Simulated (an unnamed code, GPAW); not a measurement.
## NiSe2 (model structure): what the settings do to the optical spectrum

Aim: to see which settings the spectrum of NiSe2 (model structure) depends on. The cell was made here by substitution or stacking, whether or not such a phase is known. The cell is first relaxed with the unnamed code.

Method: DFT, PBE, plane-wave PAW (GPAW data sets), scalar-relativistic, RPA, optical limit, in GPAW 26.7.0.

This is a report of a sequence of runs, with most program output left out.

## 1. The structure

The cell holds 3 atoms: 2 Se and 1 Ni. Cell: a = 3.617 Å, b = 3.617 Å, c = 28.717 Å, α = 90.0°, β = 90.0°, γ = 120.0°. All Pt replaced by Ni in a single layer of PtSe2. Vacuum lies along c. The height across the vacuum is the one that the program set for its solve, not the one typed.

## 2. Relaxation

The structure was built or cut out here, so it is relaxed before any spectrum is computed.

This step: DFT, PBE, plane-wave PAW, default files, scalar-relativistic, relaxation (unnamed code).

input.yaml

```yaml
crystal:
  lattice:
    - [3.6170340371, 0.0, 0.0]
    - [-1.8085170186, 3.1324433625, 0.0]
    - [0.0, 0.0, 18.531]
  atoms:
    - { symbol: Se, position: [0.0, 0.0, 0.56632942] }
    - { symbol: Se, position: [0.6666666667, 0.3333333333, 0.43367058] }
    - { symbol: Ni, position: [0.3333333333, 0.6666666667, 0.5], spin: 1.0 }
  periodic: [true, true, false]
magnetization:
  spin_polarized: true
kpoints:
  mp_grid: { grid: [7, 7, 1] }
scf:
  occupations: { method: fermi_dirac, width: 0.05 }
hamiltonian:
  xc: pbe
output:
  forces: true
  stress: true
relax:
  f_tol: 0.02
  max_steps: 50
  cell: {}
```

Launch:

```
$ dft run input.yaml --threads 1 --pin off --max-ram 4096MiB --backend cpu --events-out ev --progress --plain --runs-dir out
```

Elapsed: 68 s, on 1 thread of Intel Xeon Platinum 8259CL at 2.50GHz (Skylake/Cascade Lake), shared host; peak memory 0.67 GiB.

With the open boundary the program solves in a cell lengthened to 28.7 Å along the normal; volumes below are of that cell.

Step by step:

| step | energy less that of the first step (eV) | largest force component (eV/Å) | volume (Å³) |
| --- | --- | --- | --- |
| 1 | 0.0000 | 0.2450 | 325.36 |
| 2 | -0.0291 | 0.0702 | 316.92 |
| 3 | -0.0339 | 0.0186 | 310.63 |
| 4 | -0.0340 | 0.0236 | 311.57 |
| 5 | -0.0340 | 0.0000 | 311.45 |
| 6* | -0.0337 | 0.0001 | 311.45 |

Relaxation steps marked * repeat the geometry before them on a plane-wave basis chosen anew for their cell, so energy and pressure can jump there.

Forces are held to the 12 operations that the run works with; a distortion that breaks them can't arise in this run.

| cell as run | before | after | change |
| --- | --- | --- | --- |
| a (Å) | 3.617 | 3.539 | -2.2 % |
| b (Å) | 3.617 | 3.539 | -2.2 % |

The atoms that moved most (Å, along periodic axes as changes of fractional coordinates times the final cell, across vacuum about the mean position):

| atom | dx | dy | dz | length |
| --- | --- | --- | --- | --- |
| Se1 | 0.000 | 0.000 | 0.011 | 0.011 |
| Se2 | 0.000 | 0.000 | -0.011 | 0.011 |

Final coordinates:

```xyz
3
Lattice="3.5389 0.0000 0.0000 -1.7694 3.0648 0.0000 0.0000 0.0000 28.7166" Properties=species:S:1:pos:R:3
Se    0.0000    0.0000   10.5053
Se    1.7694    1.0216    8.0257
Ni    0.0000    2.0432    9.2655
```

The relaxation ends with a largest force component of 1.0e-4 eV/Å. No moment survives the cycle: this start ends non-magnetic.

## 3. Ground state

First the ground state: is it a metal or has it a gap?

This step: DFT, PBE, plane-wave PAW (GPAW data sets), scalar-relativistic, ground state (GPAW 26.7.0).

The cell differs from the one that the last finished run ended in (c 28.717 → 18.531 Å).

gs.py

```python
from ase import Atoms
from ase.dft.bandgap import bandgap
from gpaw import GPAW, PW, FermiDirac

atoms = Atoms(['Se', 'Se', 'Ni'],
              cell=[[3.538877024558, 0.000000000000, 0.000000000000],
                    [-1.769438512279, 3.064757404136, 0.000000000000],
                    [0.000000000000, 0.000000000000, 18.531000000000]],
              scaled_positions=[[1.000000000000, 1.000000000000, 0.566906455200],
                                [0.666666666667, 0.333333333333, 0.433093544800],
                                [0.333333333333, 0.666666666667, 0.500000000000]],
              pbc=[True, True, False])
atoms.set_initial_magnetic_moments([0.0, 0.0, 1.0])
atoms.calc = GPAW(mode=PW(500), xc='PBE', kpts={'size': (7, 7, 1), 'gamma': True},
                  occupations=FermiDirac(0.05), maxiter=150, txt='gs.txt')
print('energy (eV)', atoms.get_potential_energy())
print('Fermi level (eV)', atoms.calc.get_fermi_level())
print('valence electrons', atoms.calc.get_number_of_electrons())
print('gap (eV)', bandgap(atoms.calc, output=None)[0])
print('direct gap (eV)', bandgap(atoms.calc, direct=True, output=None)[0])
print('moments', atoms.get_magnetic_moments().round(3).tolist())
atoms.calc.write('gs.gpw')
```

Launch:

```
$ OMP_NUM_THREADS=1 python gs.py
```

Numbers from this step:

| Item | Value |
| --- | --- |
| energy | -14.99 eV |
| Fermi energy | -1.562 eV |
| gap on the k-mesh | 0.3651 eV |
| direct gap on the mesh | 0.9989 eV |
| electrons | 28 |

There is a gap, 0.37 eV on this mesh (points off the mesh can give less), so no carriers' term is needed.

## 4. Bands for the response

At the fixed density, many empty bands are solved on the mesh of the response, since the spectrum sums over them.

This step: DFT, PBE, plane-wave PAW (GPAW data sets), scalar-relativistic, bands at fixed density (GPAW 26.7.0).

nscf.py

```python
from ase.dft.bandgap import bandgap
from gpaw import GPAW, FermiDirac

calc = GPAW('gs.gpw').fixed_density(kpts={'size': (18, 18, 1), 'gamma': True}, nbands=55, convergence={'bands': 49},
                                    occupations=FermiDirac(0.001), txt='nscf.txt')
print('gap (eV)', bandgap(calc, output=None)[0])
print('direct gap (eV)', bandgap(calc, direct=True, output=None)[0])
print('top band over the Fermi level (eV)', min(calc.get_eigenvalues(kpt=k)[48] for k in range(len(calc.get_ibz_k_points()))) - calc.get_fermi_level())
calc.write('full.gpw', mode='all')
```

Launch:

```
$ OMP_NUM_THREADS=1 python nscf.py
```

Numbers from this step:

```
gap on the k-mesh      : 0.2233 eV
direct gap on the mesh : 0.7080 eV
```

## 5. Dielectric function, RPA

Local fields let the induced charge screen the field inside the cell, which as a rule lowers ε, most along directions where the density is uneven.

This step: DFT, PBE, plane-wave PAW (GPAW data sets), scalar-relativistic, RPA, optical limit (GPAW 26.7.0).

df.py

```python
from gpaw.response.df import DielectricFunction

df = DielectricFunction('full.gpw', frequencies={'type': 'nonlinear', 'domega0': 0.03, 'omega2': 8},
                        ecut=30,
                        eta=0.2,
                        nbands=49,
                        truncation='2D',
                        txt='df.txt')
for direction in ['x', 'z']:
    df.get_polarizability(xc='RPA', direction=direction, filename=f'df_{direction}.csv')
```

Launch:

```
$ OMP_NUM_THREADS=1 python df.py
```

Numbers from this step:

* static polarisability along x: 15.99 Å

Sum at mesh points, not converged in k; values under the direct gap are tails of Lorentzian lines. Absorbance of the free sheet, E ∥ x against photon energy; read off at these points:

| photon energy (eV) | absorbance of the free sheet, E ∥ x (%) |
| --- | --- |
| 0.00 | 0 |
| 0.50 | 1.46 |
| 1.00 | 10.1 |
| 1.18 | 11.2 |
| 1.50 | 9.95 |
| 2.00 | 7.91 |
| 2.50 | 7.56 |
| 2.90 | 8.68 |
| 3.00 | 8.53 |
| 3.50 | 7.23 |
| 4.00 | 4.88 |
| 4.50 | 4.35 |
| 5.00 | 5.12 |
| 5.50 | 4.77 |
| 6.00 | 5.21 |
| 6.50 | 7.68 |
| 7.00 | 9.05 |
| 7.32 | 9.17 |
| 7.50 | 8.98 |
| 8.00 | 7.40 |
| 8.50 | 6.72 |
| 9.00 | 6.91 |
| 9.50 | 7.37 |
| 10.00 | 8.10 |
| 10.50 | 8.26 |
| 11.00 | 8.30 |
| 11.50 | 8.58 |
| 11.63 | 8.82 |
| 12.00 | 7.70 |
| 12.50 | 6.22 |
| 13.00 | 5.17 |
| 13.50 | 4.94 |
| 14.00 | 4.88 |
| 14.50 | 4.99 |
| 15.00 | 5.15 |
| 15.50 | 5.09 |
| 16.00 | 5.16 |
| 16.50 | 4.98 |
| 17.00 | 4.34 |
| 17.50 | 3.76 |
| 18.00 | 3.55 |

The most distinct maxima of the absorbance of the free sheet, E ∥ x lie at 1.18, 7.32 and 11.63 eV, the highest at 1.18 eV. 

## 6. Broadening, 0.3 eV

The broadening is typed; it stands in for lifetimes and for the finite mesh, and it sets peak heights.

df.py: that of step 5 with these lines changed.

```diff
@@ -4,3 +4,3 @@
                         ecut=30,
-                        eta=0.2,
+                        eta=0.3,
                         nbands=49,
@@ -8,3 +8,3 @@
                         txt='df.txt')
-for direction in ['x', 'z']:
+for direction in ['x']:
     df.get_polarizability(xc='RPA', direction=direction, filename=f'df_{direction}.csv')
```

Launch:

```
$ OMP_NUM_THREADS=1 python df.py
```

This step gave:

| Quantity | Value |
| --- | --- |
| static polarisability along x | 15.39 Å |

The runs together. Table of absorbance of the free sheet by photon energy; read off at these points:

| photon energy (eV) | base run (%) | broadening, 0.3 eV (%) |
| --- | --- | --- |
| 0.00 | 0 | 0 |
| 0.50 | 1.46 | 1.63 |
| 1.00 | 10.1 | 8.48 |
| 1.18 | 11.2 | 9.64 |
| 1.25 | 10.9 | 9.73 |
| 1.50 | 9.95 | 9.37 |
| 2.00 | 7.91 | 7.96 |
| 2.50 | 7.56 | 7.66 |
| 2.90 | 8.68 | 8.23 |
| 3.00 | 8.53 | 8.17 |
| 3.50 | 7.23 | 7.13 |
| 4.00 | 4.88 | 5.31 |
| 4.50 | 4.35 | 4.65 |
| 5.00 | 5.12 | 5.10 |
| 5.50 | 4.77 | 5.01 |
| 6.00 | 5.21 | 5.50 |
| 6.50 | 7.68 | 7.36 |
| 7.00 | 9.05 | 8.62 |
| 7.32 | 9.17 | 8.78 |
| 7.50 | 8.98 | 8.67 |
| 8.00 | 7.40 | 7.47 |
| 8.50 | 6.72 | 6.88 |
| 9.00 | 6.91 | 6.96 |
| 9.50 | 7.37 | 7.35 |
| 10.00 | 8.10 | 7.99 |
| 10.50 | 8.26 | 8.17 |
| 11.00 | 8.30 | 8.20 |
| 11.50 | 8.58 | 8.36 |
| 11.63 | 8.82 | 8.41 |
| 12.00 | 7.70 | 7.61 |
| 12.50 | 6.22 | 6.32 |
| 13.00 | 5.17 | 5.37 |
| 13.50 | 4.94 | 5.04 |
| 14.00 | 4.88 | 4.95 |
| 14.50 | 4.99 | 5.02 |
| 15.00 | 5.15 | 5.13 |
| 15.50 | 5.09 | 5.10 |
| 16.00 | 5.16 | 5.11 |
| 16.50 | 4.98 | 4.91 |
| 17.00 | 4.34 | 4.35 |
| 17.50 | 3.76 | 3.85 |
| 18.00 | 3.55 | 3.59 |

The static polarisability goes from 16.0 to 15.4 Å.

## 7. Fewer bands

The geometry of step 5 again, with the band count changed.

How many empty bands does the window need?

df.py: that of step 6 with these lines changed.

```diff
@@ -4,4 +4,4 @@
                         ecut=30,
-                        eta=0.3,
-                        nbands=49,
+                        eta=0.2,
+                        nbands=25,
                         truncation='2D',
```

Launch:

```
$ OMP_NUM_THREADS=1 python df.py
```

Read-outs, printed or worked out from the files:

* static polarisability along x: 15.87 Å

The runs together. Absorbance of the free sheet against photon energy; read off at these points:

| photon energy (eV) | base run (%) | fewer bands (%) |
| --- | --- | --- |
| 0.00 | 0 | 0 |
| 0.50 | 1.46 | 1.45 |
| 1.00 | 10.1 | 10.0 |
| 1.18 | 11.2 | 11.1 |
| 1.50 | 9.95 | 9.94 |
| 2.00 | 7.91 | 7.94 |
| 2.50 | 7.56 | 7.62 |
| 2.90 | 8.68 | 8.76 |
| 3.00 | 8.53 | 8.61 |
| 3.50 | 7.23 | 7.31 |
| 4.00 | 4.88 | 4.95 |
| 4.50 | 4.35 | 4.40 |
| 5.00 | 5.12 | 5.18 |
| 5.50 | 4.77 | 4.84 |
| 6.00 | 5.21 | - |
| 6.50 | 7.68 | - |
| 7.00 | 9.05 | - |
| 7.32 | 9.17 | - |
| 7.50 | 8.98 | - |
| 8.00 | 7.40 | - |
| 8.50 | 6.72 | - |
| 9.00 | 6.91 | - |
| 9.50 | 7.37 | - |
| 10.00 | 8.10 | - |
| 10.50 | 8.26 | - |
| 11.00 | 8.30 | - |
| 11.50 | 8.58 | - |
| 11.63 | 8.82 | - |
| 12.00 | 7.70 | - |
| 12.50 | 6.22 | - |
| 13.00 | 5.17 | - |
| 13.50 | 4.94 | - |
| 14.00 | 4.88 | - |
| 14.50 | 4.99 | - |
| 15.00 | 5.15 | - |
| 15.50 | 5.09 | - |
| 16.00 | 5.16 | - |
| 16.50 | 4.98 | - |
| 17.00 | 4.34 | - |
| 17.50 | 3.76 | - |
| 18.00 | 3.55 | - |

The static polarisability goes from 16.0 to 15.9 Å.

## 8. One more variant

In this try the input is made faulty on purpose, to show what that does.

df.py

```python
from gpaw.response.df import DielectricFunction

df = DielectricFunction('full.gpw', frequencies={'type': 'nonlinear', 'domega0': 0.03, 'omega2': 8},
                        ecut=30,
                        eta=0.2,
                        nbands=49,
                        txt='df.txt')
for direction in ['z']:
    df.get_dielectric_function(xc='RPA', direction=direction, filename=f'df_{direction}.csv')
```

Launch:

```
$ OMP_NUM_THREADS=1 python df.py
```

The run finished. A setting was moved off its sound value on purpose, so it serves as a test and not as the result.

The fault put into the input: no Coulomb truncation for a sheet.

The base run's input doesn't have this fault.

## 9. Local-field cutoff, 130 eV

The size of the dielectric matrix is changed.

df.py

```python
from gpaw.response.df import DielectricFunction

df = DielectricFunction('full.gpw', frequencies={'type': 'nonlinear', 'domega0': 0.03, 'omega2': 8},
                        ecut=130,
                        eta=0.2,
                        nbands=49,
                        truncation='2D',
                        txt='df.txt')
for direction in ['z']:
    df.get_polarizability(xc='RPA', direction=direction, filename=f'df_{direction}.csv')
```

Launch:

```
$ OMP_NUM_THREADS=1 python df.py
```

The run ended with an error.

## 10. Result

Missteps, static runs and runs along another axis are left out of this table.

The runs compared:

| no. | run | static polarisability along x (Å) |
| --- | --- | --- |
| 1 | dielectric function, RPA | 15.99 |
| 2 | broadening, 0.3 eV | 15.39 |
| 3 | fewer bands | 15.87 |

## 11. Outcome

- static polarisability along x: 16.0 Å

In words: The static polarisability, missteps apart, moves most in “broadening, 0.3 eV” (-4 %). It changes by under 1 % in “fewer bands”. On the mesh the gap is 0.22 eV and the least direct gap 0.71 eV, so on this mesh the band edges lie at different points. Across the runs of step 10 the static polarisability along x runs from 15.4 Å (broadening, 0.3 eV) to 16.0 Å (dielectric function, RPA). Excitons and phonon-assisted transitions are missing; PBE gaps are as a rule too small, which pulls the onset down and the polarisability up. The magnetic state comes from one start and need not be the lowest. The curves end at 18 eV, about where the summed bands run out. GPAW gives the polarisability directly, with the Coulomb interaction cut off across the sheet. The gap is small and seen on the mesh alone; bands may touch between the points, and no carriers' term was added. In this version of GPAW the matrix elements of the optical limit are incomplete, which can lower ε − 1 by up to a tenth where first-row anions or d states rule, and shift it by more in d metals. In the base run the sum runs over mesh points 0.11 Å⁻¹ apart with no interpolation, so peaks are partly noise of the mesh; over so small a direct gap single mesh points weigh heavily, so ε∞, n and their changes from run to run can be far off. Besides steps told in other documents, this task had 1 step that the program refused or didn't finish; those not told in a step above aren't shown.

[Machine, clock and banner lines and Python warnings are left out of the logs.]

[Logs are printed without paths, hosts, clocks, repeated set-up lines and the standing remarks that a program may print on its own settings, such as how far it seeks lower states.]

[Hosts, paths, dates, database ids (printed as entryN), source tags and the programs' standing remarks are cut or masked in the printed files.]
